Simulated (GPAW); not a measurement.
# A GW chain in GPAW: KCl (Pm-3m)

Aim: the G0W0 gap of KCl (Pm-3m) on LDA, step by step.

Program: GPAW 26.7.0. Level of theory: LDA and many-body steps on it, plane waves. Results are calculated unless marked as measured.

## 1. The structure

The structure is cubic, space group Pm-3m (No. 221). Conventional cell: a = 3.839 Å, b = 3.839 Å, c = 3.839 Å, α = 90.00°, β = 90.00°, γ = 90.00°. Nearest to K lie 8 Cl at 3.32 Å. Nearest to Cl lie 8 K at 3.32 Å. Farther neighbours and most contacts between anions are not listed.

The cell and positions are those that the Materials Project relaxed with its own functionals (PBE, PBE+U or r2SCAN), kept fixed. This is not the form that KCl usually takes at ambient conditions.

## 2. Ground state

This step: GPAW 26.7.0; DFT, LDA, plane waves, PAW.

The ground-state density comes first.

run.py reads:

```python
import json
import numpy as np
from gpaw.mpi import world
from ase import Atoms
from gpaw import GPAW, PW, FermiDirac

atoms = Atoms(['K', 'Cl'],
    cell=[[3.8391960000, 0.0000000000, 0.0000000000],
      [0.0000000000, 3.8391960000, 0.0000000000],
      [0.0000000000, 0.0000000000, 3.8391960000]],
    scaled_positions=[[0.0000000000, 0.0000000000, 0.0000000000],
      [0.5000000000, 0.5000000000, 0.5000000000]],
    pbc=(True, True, True))
calc = GPAW(mode=PW(450),
    xc='LDA',
    kpts={'size': (6, 6, 6), 'gamma': True},
    occupations=FermiDirac(0.001),
    nbands=-7,
    convergence={'density': 1e-6, 'bands': -3},
    maxiter=100,
    txt='gs.txt')
atoms.calc = calc
res = {'energy': atoms.get_potential_energy()}
kpts = calc.get_ibz_k_points()
res['kpts'] = kpts
res['eigenvalues'] = [calc.get_eigenvalues(kpt=k) for k in range(len(kpts))]
res['n_electrons'] = calc.get_number_of_electrons()
calc.write('gs.gpw')

if world.rank == 0:
    with open('result.json', 'w') as f:
        json.dump(res, f, default=lambda x: x.tolist())
```

Launch:

```sh
mpirun -n 4 gpaw python run.py
```

Numbers of over 12 decimals in the logs are rounded to 6 here.

What it wrote:

```text
__  _  _
 | _ |_)|_||  |
 |__||  | ||/\| - 26.7.0

Input parameters:
  mode=PW(ecut=450.000000),
  convergence={'density': 1e-06, 'bands': -3},
  kpts=MonkhorstPack(size=(6, 6, 6), gamma=True),
  maxiter=100,
  nbands=-7,
  occupations=Occupations(name='fermi-dirac', width=0.001, fixmagmom=False),
  xc=XC(name='LDA')
  [... matrices ...]
Diagonalizing LCAO Hamiltonian
Converting LCAO to pw mode
   .--------.
  /|        |
 * |        |
 | |        |
 | |  Cl    |
 | .--------.
 |/        /
 K--------*

Atoms  # Å, Bohr magnetons
|   | symbol |        x |        y |        z |    initial magnetic moments |
| 0 |      K | 0.000000 | 0.000000 | 0.000000 | ( 0.0000,  0.0000,  0.0000) |
| 1 |     Cl | 1.919598 | 1.919598 | 1.919598 | ( 0.0000,  0.0000,  0.0000) |

Unit cell  # Å
| periodic |        x |        y |        z |  lengths |    angles |
|      yes | 3.839196 | 0.000000 | 0.000000 | 3.839196 | 90.000000 |
|      yes | 0.000000 | 3.839196 | 0.000000 | 3.839196 | 90.000000 |
|      yes | 0.000000 | 0.000000 | 3.839196 | 3.839196 | 90.000000 |

Number of symmetries: 48
Symmetry operations  # r_c * U_cc + t_c -> r_c
|    | kind |            matrix            |
|  0 |  E   |  1, 0, 0,  0, 1, 0,  0, 0, 1 |
|  1 |  σ   |  1, 0, 0,  0, 1, 0,  0, 0,-1 |
|  2 |  σ   |  1, 0, 0,  0, 0, 1,  0, 1, 0 |
|  3 |  C4  |  1, 0, 0,  0, 0, 1,  0,-1, 0 |
|  4 |  C4  |  1, 0, 0,  0, 0,-1,  0, 1, 0 |
|  5 |  σ   |  1, 0, 0,  0, 0,-1,  0,-1, 0 |
|  6 |  σ   |  1, 0, 0,  0,-1, 0,  0, 0, 1 |
|  7 |  C2  |  1, 0, 0,  0,-1, 0,  0, 0,-1 |
|  8 |  σ   |  0, 1, 0,  1, 0, 0,  0, 0, 1 |
|  9 |  C2  |  0, 1, 0,  1, 0, 0,  0, 0,-1 |
| 10 |  C3  |  0, 1, 0,  0, 0, 1,  1, 0, 0 |
| 11 |  S6  |  0, 1, 0,  0, 0, 1, -1, 0, 0 |
| 12 |  S6  |  0, 1, 0,  0, 0,-1,  1, 0, 0 |
| 13 |  C3  |  0, 1, 0,  0, 0,-1, -1, 0, 0 |
| 14 |  C4  |  0, 1, 0, -1, 0, 0,  0, 0, 1 |
| 15 |  S4  |  0, 1, 0, -1, 0, 0,  0, 0,-1 |
| 16 |  C3  |  0, 0, 1,  1, 0, 0,  0, 1, 0 |
| 17 |  S6  |  0, 0, 1,  1, 0, 0,  0,-1, 0 |
| 18 |  σ   |  0, 0, 1,  0, 1, 0,  1, 0, 0 |
| 19 |  C4  |  0, 0, 1,  0, 1, 0, -1, 0, 0 |
| 20 |  C2  |  0, 0, 1,  0,-1, 0,  1, 0, 0 |
| 21 |  S4  |  0, 0, 1,  0,-1, 0, -1, 0, 0 |
| 22 |  S6  |  0, 0, 1, -1, 0, 0,  0, 1, 0 |
| 23 |  C3  |  0, 0, 1, -1, 0, 0,  0,-1, 0 |
| 24 |  S6  |  0, 0,-1,  1, 0, 0,  0, 1, 0 |
| 25 |  C3  |  0, 0,-1,  1, 0, 0,  0,-1, 0 |
| 26 |  C4  |  0, 0,-1,  0, 1, 0,  1, 0, 0 |
| 27 |  σ   |  0, 0,-1,  0, 1, 0, -1, 0, 0 |
| 28 |  S4  |  0, 0,-1,  0,-1, 0,  1, 0, 0 |
| 29 |  C2  |  0, 0,-1,  0,-1, 0, -1, 0, 0 |
| 30 |  C3  |  0, 0,-1, -1, 0, 0,  0, 1, 0 |
| 31 |  S6  |  0, 0,-1, -1, 0, 0,  0,-1, 0 |
| 32 |  C4  |  0,-1, 0,  1, 0, 0,  0, 0, 1 |
| 33 |  S4  |  0,-1, 0,  1, 0, 0,  0, 0,-1 |
| 34 |  S6  |  0,-1, 0,  0, 0, 1,  1, 0, 0 |
| 35 |  C3  |  0,-1, 0,  0, 0, 1, -1, 0, 0 |
| 36 |  C3  |  0,-1, 0,  0, 0,-1,  1, 0, 0 |
| 37 |  S6  |  0,-1, 0,  0, 0,-1, -1, 0, 0 |
| 38 |  σ   |  0,-1, 0, -1, 0, 0,  0, 0, 1 |
| 39 |  C2  |  0,-1, 0, -1, 0, 0,  0, 0,-1 |
| 40 |  σ   | -1, 0, 0,  0, 1, 0,  0, 0, 1 |
| 41 |  C2  | -1, 0, 0,  0, 1, 0,  0, 0,-1 |
| 42 |  C2  | -1, 0, 0,  0, 0, 1,  0, 1, 0 |
| 43 |  S4  | -1, 0, 0,  0, 0, 1,  0,-1, 0 |
| 44 |  S4  | -1, 0, 0,  0, 0,-1,  0, 1, 0 |
| 45 |  C2  | -1, 0, 0,  0, 0,-1,  0,-1, 0 |
| 46 |  C2  | -1, 0, 0,  0,-1, 0,  0, 0, 1 |
| 47 |  i   | -1, 0, 0,  0,-1, 0,  0, 0,-1 |

BZ-sampling:
  Number of BZ points: 216
  Number of IBZ points: 20

  Monkhorst-Pack size: [6, 6, 6]
  Monkhorst-Pack shift: [0.083333, 0.083333, 0.083333]

K-points  # in reciprocal-cell coordinates
|     |                                coordinates |     weight |
|   0 | (  0.00000000,   0.00000000,   0.00000000) | 0.00462963 |
|   1 | (  0.16666667,   0.00000000,   0.00000000) | 0.02777778 |
|   2 | (  0.16666667,   0.16666667,   0.00000000) | 0.05555556 |
|   3 | (  0.16666667,   0.16666667,   0.16666667) | 0.03703704 |
|   4 | (  0.33333333,   0.00000000,   0.00000000) | 0.02777778 |
|   5 | (  0.33333333,   0.16666667,   0.00000000) | 0.11111111 |
|   6 | (  0.33333333,   0.16666667,   0.16666667) | 0.11111111 |
|   7 | (  0.33333333,   0.33333333,   0.00000000) | 0.05555556 |
|   8 | (  0.33333333,   0.33333333,   0.16666667) | 0.11111111 |
|   9 | (  0.33333333,   0.33333333,   0.33333333) | 0.03703704 |
| ... |                                            |            |
|  19 | (  0.50000000,   0.50000000,   0.50000000) | 0.00462963 |

Plane wave coefficients: 1253
Cutoff: 450.000000 eV

Spin-components: 1 (collinear spins)
Bands:           15
Projectors:      10
Spin-degeneracy: 2
Datatype:        complex128

  Storage: CPU
  Wave functions: 5_937_600 bytes (1_484_400 per core)
  Projectors: 8_312_640 bytes (2_078_160 per core)
  [... matrices ...]
Parallelization:
  kpt:    4
  domain: 1
  band:   1

Density:
  Valence electrons: 16.0
  Components: 1
  Grid points: [20 20 20]
  Charge: 0.0  # |e|

Potential:
  Grid points: [20 20 20]

species:
  K:
    name:    Potassium
    Z:       19.0
    valence: 9
    core:    10
    charge:  0.0  # [|e|]
    compensation charges:
      type: gauss
      rc: 0.35  # [Å]
      lmax: 2
    cutoffs:
      filter: 1.91  # [Å]
      core: 1.27  # [Å]
    projectors
    | kind |    occ | energy [eV] | rcut [Å] |
    |   3s |  2.000 |     -35.177 |    1.122 |
    |   4s |  1.000 |      -2.428 |    1.122 |
    |   3p |  6.000 |     -18.839 |    1.106 |
    |    p |        |       8.373 |    1.106 |
    |    d |        |       0.000 |    0.937 |

    Using partial waves for K as LCAO basis

  Cl:
    name:    Chlorine
    Z:       17.0
    valence: 7
    core:    10
    charge:  0.0  # [|e|]
    compensation charges:
      type: gauss
      rc: 0.25  # [Å]
      lmax: 2
    cutoffs:
      filter: 1.40  # [Å]
      core: 1.49  # [Å]
    projectors
    | kind |    occ | energy [eV] | rcut [Å] |
    |   3s |  2.000 |     -20.688 |    0.794 |
    |   3p |  5.000 |      -8.701 |    0.794 |
    |    s |        |       6.523 |    0.794 |
    |    p |        |      18.511 |    0.794 |
    |    d |        |       0.000 |    0.794 |

    Using partial waves for Cl as LCAO basis

Reference energy: -28859.799619  # eV

eigensolver:
  PPCG
  Converge bands: -3
  niter=2

density mixing:
  MSR1-Mixer
  Pratt-step length: 0.05
  Maximum mixing coefficient: 0.75
  Old densities: 10
  SVD Regularization: 0.005
  Good broyden scale: 1.0
  Trust region scale: 1.0
  Backstep threshold: 4.0
  History deletion threshold: 6.0
  Fourier metric: weight=20.0, sigma=0.015

occupation numbers:
  Fermi-Dirac:
    width: 0.0010  # eV

poisson solver:
  ecut: 3600.000000  # eV

xc functional:
  name: None

Initialization done in: 1.097 s

convergence criteria:
- Maximum integral of absolute [dens]ity change: 1e-06 electrons / valence electron
- Maximum [total energy] change in last 3 cyles: 0.0005 eV / valence electron
- Maximum integral of absolute [eigenst]ate change: 4e-08 eV^2 / valence electron
maximum number of iterations: 100

SCF iterations
|iter     |     time |      energy | eigst |  dens |
|iter:   1|  |   -7.679964 | +1.57 |       |
|iter:   2|  |   -7.635710 | +0.60 | -1.33 |
|iter:   3|  |   -7.431646 | -0.06 | -1.37 |
|iter:   4|  |   -7.424667 | -1.06 | -1.73 |
|iter:   5|  |   -7.424024c| -1.58 | -2.15 |
|iter:   6|  |   -7.424035c| -2.17 | -2.78 |
|iter:   7|  |   -7.424036c| -2.95 | -3.54 |
|iter:   8|  |   -7.424036c| -3.72 | -4.19 |
|iter:   9|  |   -7.424036c| -4.51 | -5.47 |
|iter:  10|  |   -7.424036c| -5.18 | -5.86 |
|iter:  11|  |   -7.424036c| -5.74 | -7.31c|
|iter:  12|  |   -7.424036c| -6.44 | -7.82c|
|iter:  13|  |   -7.424036c| -7.10 | -8.69c|
|iter:  14|  |   -7.424036c| -7.73c| -9.34c|

Converged in 14 steps
SCF loop duration: 1.875 s (0.134 s/step)
Energy contributions relative to reference atoms: (reference = -28859.799619)
  [... matrices ...]
Energy contributions:
  Kinetic:          -0.365517
  Coulomb:           0.425488
  Zero:             -0.641936
  External:          0.000000
  Xc:               -6.842071
  Entropy:          -0.000000
  Spinorbit:         0.000000
  ----------------------------
  Free energy:      -7.424036
  Extrapolated:     -7.424036

dipole moment: (-13.949095, -13.949095, -13.949095)  # |e|*Ang

Fermi level: 2.390
Eigenvalues  # (at kpt = [0.000, 0.000, 0.000])
| band index |      eig [eV] | occ [0-2] |
|          0 |       -27.132 |     2.000 |
|          1 |       -11.933 |     2.000 |
|          2 |       -10.745 |     2.000 |
|          3 |       -10.745 |     2.000 |
|          4 |       -10.745 |     2.000 |
|          5 |         0.358 |     2.000 |
|          6 |         0.358 |     2.000 |
|          7 |         0.358 |     2.000 |
|          8 |         4.939 |     0.000 |
|          9 |         6.811 |     0.000 |
|         10 |         6.811 |     0.000 |
|         11 |        10.938 |     0.000 |
|         12 |        10.938 |     0.000 |
|         13 |        10.938 |     0.000 |
|         14 |        13.822 |     0.000 |

Gap: 4.368 eV
Transition (v -> c):
  (s=0, k=16, n=7, [0.50, 0.50, 0.00]) -> (s=0, k=0, n=8, [0.00, 0.00, 0.00])
Direct/indirect transitions are different
Direct gap: 4.581 eV
Transition at: (s=0, k=0, n=7, [0.00, 0.00, 0.00])
# Writing to gs.gpw (mode='')
  [... matrices ...]
```

It took 4.9 s on 4 MPI ranks of Arm Neoverse V1, shared host; peak memory 0.58 GiB; 19 s of CPU time.

This step gave:

- total energy: -7.424 eV
- gap: 4.368 eV
- k of the valence top: 0.5, 0.5, 0
- k of the conduction bottom: 0, 0, 0
- least direct gap: 4.581 eV

The gap is indirect, with the least direct gap 0.21 eV higher.

## 3. Bands along the symmetry lines

Levels along a band path, at the cheap level, show where the edges lie and whether the meshes to come will hold them.

run.py reads:

```python
import json
import numpy as np
from gpaw.mpi import world
from gpaw import GPAW

path = [[0.000000, 0.000000, 0.000000],
    [0.000000, 0.062500, 0.000000],
    [0.000000, 0.125000, 0.000000],
    [0.000000, 0.187500, 0.000000],
    [0.000000, 0.250000, 0.000000],
    [0.000000, 0.312500, 0.000000],
    [0.000000, 0.375000, 0.000000],
    [0.000000, 0.437500, 0.000000],
    [0.000000, 0.500000, 0.000000],
    [0.062500, 0.500000, 0.000000],
    [0.125000, 0.500000, 0.000000],
    [0.187500, 0.500000, 0.000000],
    [0.250000, 0.500000, 0.000000],
    [0.312500, 0.500000, 0.000000],
    [0.375000, 0.500000, 0.000000],
    [0.437500, 0.500000, 0.000000],
    [0.500000, 0.500000, 0.000000],
    [0.437500, 0.437500, 0.000000],
    [0.375000, 0.375000, 0.000000],
    [0.312500, 0.312500, 0.000000],
    [0.250000, 0.250000, 0.000000],
    [0.187500, 0.187500, 0.000000],
    [0.125000, 0.125000, 0.000000],
    [0.062500, 0.062500, 0.000000],
    [0.000000, 0.000000, 0.000000],
    [0.062500, 0.062500, 0.062500],
    [0.125000, 0.125000, 0.125000],
    [0.187500, 0.187500, 0.187500],
    [0.250000, 0.250000, 0.250000],
    [0.312500, 0.312500, 0.312500],
    [0.375000, 0.375000, 0.375000],
    [0.437500, 0.437500, 0.437500],
    [0.500000, 0.500000, 0.500000],
    [0.437500, 0.500000, 0.437500],
    [0.375000, 0.500000, 0.375000],
    [0.312500, 0.500000, 0.312500],
    [0.250000, 0.500000, 0.250000],
    [0.187500, 0.500000, 0.187500],
    [0.125000, 0.500000, 0.125000],
    [0.062500, 0.500000, 0.062500],
    [0.000000, 0.500000, 0.000000],
    [0.500000, 0.500000, 0.500000],
    [0.500000, 0.500000, 0.437500],
    [0.500000, 0.500000, 0.375000],
    [0.500000, 0.500000, 0.312500],
    [0.500000, 0.500000, 0.250000],
    [0.500000, 0.500000, 0.187500],
    [0.500000, 0.500000, 0.125000],
    [0.500000, 0.500000, 0.062500],
    [0.500000, 0.500000, 0.000000]]
calc = GPAW('gs.gpw').fixed_density(kpts=path,
    symmetry='off',
    nbands=18,
    convergence={'bands': 14},
    txt='bands.txt')
res = {}
kpts = calc.get_ibz_k_points()
res['kpts'] = kpts
res['eigenvalues'] = [calc.get_eigenvalues(kpt=k) for k in range(len(kpts))]
res['n_electrons'] = calc.get_number_of_electrons()

if world.rank == 0:
    with open('result.json', 'w') as f:
        json.dump(res, f, default=lambda x: x.tolist())
```

Launch:

```sh
mpirun -n 4 gpaw python run.py
```

What it wrote:

```text
Diagonalizing LCAO Hamiltonian
Converting LCAO to pw mode
convergence criteria:
- Maximum integral of absolute [eigenst]ate change: 4e-08 eV^2 / valence electron
maximum number of iterations: 100

SCF iterations
|iter     |     time |      energy | eigst |  dens |
|iter:   1|  |             | +2.20 |       |
|iter:   2|  |             | +1.12 |       |
|iter:   3|  |             | +0.10 |       |
[...]
|iter:   9|  |             | -6.13 |       |
|iter:  10|  |             | -7.15 |       |
|iter:  11|  |             | -7.90c|       |
SCF steps: 11
  __  _  _
 | _ |_)|_||  |
 |__||  | ||/\| - 26.7.0

Input parameters:
  mode=PW(ecut=450.000000),
  convergence={'bands': 14},
  gpts=array([20, 20, 20]),
  kpts=KPoints(kpts=array([[0.    , 0.    , 0.    ],
         [0.    , 0.0625, 0.    ],
         [0.    , 0.125 , 0.    ],
         [0.    , 0.1875, 0.    ],
         [0.    , 0.25  , 0.    ],
         [0.    , 0.3125, 0.    ],
         [0.    , 0.375 , 0.    ],
         [0.    , 0.4375, 0.    ],
[...]
[0.0625, 0.5   , 0.    ],
[...]
[0.1875, 0.5   , 0.    ],
[...]
[0.3125, 0.5   , 0.    ],
[...]
[0.4375, 0.5   , 0.    ],
[...]
[0.4375, 0.4375, 0.    ],
[...]
[0.3125, 0.3125, 0.    ],
[...]
[0.1875, 0.1875, 0.    ],
[...]
[0.0625, 0.0625, 0.    ],
[...]
[0.0625, 0.0625, 0.0625],
[...]
[0.1875, 0.1875, 0.1875],
[...]
[0.3125, 0.3125, 0.3125],
[...]
[0.4375, 0.4375, 0.4375],
[...]
[0.4375, 0.5   , 0.4375],
[...]
[0.3125, 0.5   , 0.3125],
[...]
[0.1875, 0.5   , 0.1875],
[...]
[0.0625, 0.5   , 0.0625],
[...]
[0.5   , 0.5   , 0.4375],
[...]
[0.5   , 0.5   , 0.3125],
         [0.5   , 0.5   , 0.25  ],
         [0.5   , 0.5   , 0.1875],
         [0.5   , 0.5   , 0.125 ],
         [0.5   , 0.5   , 0.0625],
         [0.5   , 0.5   , 0.    ]])),
  maxiter=100,
  nbands=18,
  occupations=Occupations(name='fermi-dirac', width=0.001, fixmagmom=False),
  parallel={},
  symmetry=Symmetry(point_group=False, time_reversal=False),
  xc=XC(name='LDA')
  [... matrices ...]
timing:  # [seconds]
  Total: 0.028  # ━━━━━━━━━━━━━━━━━━━━━━━━━━━━━━━━━━━━━━━━━━━━━━━━━━━━━━━━━━━
```

The job ended after 6.5 s (4 MPI ranks; peak memory 0.62 GiB; 26 s of CPU time).

Numbers from this step:

* gap: 4.368 eV
* k of the valence top: 0.5, 0.5, 0
* k of the conduction bottom: 0, 0, 0
* least direct gap: 4.581 eV

The gap is 4.368 eV, as in the run before at this level.

Electronic bands along the path, in eV, zero at the top of the highest filled band; v1 is the highest filled band, c1 the lowest empty one:

```tsv
point	v4	v3	v2	v1	c1	c2	c3	c4
Γ	-11.32	-0.21	-0.21	-0.21	4.37	6.24	6.24	10.37
halfway	-11.25	-1.15	-0.22	-0.22	5.61	6.73	7.30	10.20
X	-11.17	-1.85	-0.22	-0.22	7.29	7.59	7.90	9.78
halfway	-11.27	-1.56	-0.78	-0.11	6.69	7.28	8.77	9.34
M	-11.26	-1.24	-1.24	0.00	5.81	6.97	8.66	8.66
halfway	-11.22	-1.11	-0.80	-0.17	6.29	7.06	8.08	9.40
Γ	-11.32	-0.21	-0.21	-0.21	4.37	6.24	6.24	10.37
halfway	-11.25	-0.94	-0.82	-0.82	7.17	7.97	7.97	8.70
R	-11.50	-1.36	-1.36	-1.36	8.39	8.39	8.39	9.61
halfway	-11.39	-1.43	-0.84	-0.69	7.28	7.82	8.06	9.29
X	-11.17	-1.85	-0.22	-0.22	7.29	7.59	7.90	9.78
jump to R	-11.50	-1.36	-1.36	-1.36	8.39	8.39	8.39	9.61
halfway	-11.38	-1.30	-1.30	-0.76	6.84	8.34	8.46	8.46
M	-11.26	-1.24	-1.24	0.00	5.81	6.97	8.66	8.66
```

The electronic bands as a text plot (rows in eV, shown from -8.0 to 9.3 only):

```
    8.9 |           ++++++++            ++ ++     +++      ++  ++
    8.2 |     ++++++        ++          +++++++++++++    ++++++
    7.5 |   +++++++++         +       +++++++    +++++++++ ++ ++
    6.8 | ++++++   +++++++++++++     +                       +  +
    6.1 |++  +       ++++++ +++ +++++ ++                      +++
    5.3 |  ++                  +     +
    4.6 |++                     +++++
    3.9 |
    3.2 |
    2.5 |
    1.7 |
    1.0 |
    0.3 |            ******                                     *
   -0.4 |************      *************            ******   ***
   -1.1 |  ***       **********       ***************     *******
   -1.9 |     *******                                *****
   -2.6 |
   -3.3 |
   -4.0 |
   -4.8 |
   -5.5 |
   -6.2 |
   -6.9 |
   -7.6 |
         Γ      X      M          Γ            R        X|R     M
```

## 4. Empty states on the mesh, 4×4×4 mesh, 373 bands

The sums over transitions need many empty states on a uniform mesh; this step solves for them.

run.py reads:

```python
import json
import numpy as np
from gpaw.mpi import world
from gpaw import GPAW

calc = GPAW('gs.gpw').fixed_density(kpts={'size': (4, 4, 4), 'gamma': True},
    parallel={'domain': 1, 'band': 1},
    txt='nscf.txt')
calc.diagonalize_full_hamiltonian(nbands=373)
calc.write('full.gpw', mode='all')
res = {}
kpts = calc.get_ibz_k_points()
res['kpts'] = kpts
res['eigenvalues'] = [calc.get_eigenvalues(kpt=k) for k in range(len(kpts))]
res['n_electrons'] = calc.get_number_of_electrons()

if world.rank == 0:
    with open('result.json', 'w') as f:
        json.dump(res, f, default=lambda x: x.tolist())
```

Launch:

```sh
mpirun -n 4 gpaw python run.py
```

What it wrote:

```text
Diagonalizing LCAO Hamiltonian
Converting LCAO to pw mode
convergence criteria:
- Maximum integral of absolute [eigenst]ate change: 4e-08 eV^2 / valence electron
maximum number of iterations: 100

SCF iterations
|iter     |     time |      energy | eigst |  dens |
|iter:   1|  |             | +1.56 |       |
|iter:   2|  |             | +0.68 |       |
|iter:   3|  |             | -0.01 |       |
[...]
|iter:  12|  |             | -6.64 |       |
|iter:  13|  |             | -7.26 |       |
|iter:  14|  |             | -7.54c|       |
SCF steps: 14
  __  _  _
 | _ |_)|_||  |
 |__||  | ||/\| - 26.7.0

Input parameters:
  mode=PW(ecut=450.000000),
  convergence={'density': 1e-06, 'bands': -3},
  gpts=array([20, 20, 20]),
  kpts=MonkhorstPack(size=(4, 4, 4), gamma=True),
  maxiter=100,
  nbands=15,
  occupations=Occupations(name='fermi-dirac', width=0.001, fixmagmom=False),
  parallel={'domain': 1, 'band': 1},
  xc=XC(name='LDA')
Matrix size: 1245x1245
# Writing to full.gpw (mode='all')
  [... matrices ...]

timing:  # [seconds]
  Total: 7.166  # ━━━━━━━━━━━━━━━━━━━━━━━━━━━━━━━━━━━━━━━━━━━━━━━━━━━━━━━━━━━
```

Run time: 11 s. Hardware: 4 MPI ranks; peak memory 1.1 GiB.

This step gave:

```
gap                                                           : 4.368 eV
k of the valence top                                          : 0.5, 0.5, 0
k of the conduction bottom                                    : 0, 0, 0
least direct gap                                              : 4.581 eV
k points computed                                             : 10
lowest point of the top converged band, above the valence top : 192.6978 eV
```

On this mesh the gap is 4.368 eV.

[end of part 1 of 2]

[Paths, hosts, dates, memory and timing lines, banners, echoed tables and standing remarks are left out of the program output.]

[Logs are printed without paths, hosts, clocks, repeated set-up lines and the standing remarks that a program may print on its own settings, such as how far it seeks lower states.]

[Runs of the session that timed out or met a known fault of the program may be left out.]

[Hosts, paths, dates, database ids (printed as entryN), source tags and the programs' standing remarks are cut or masked in the printed files.]
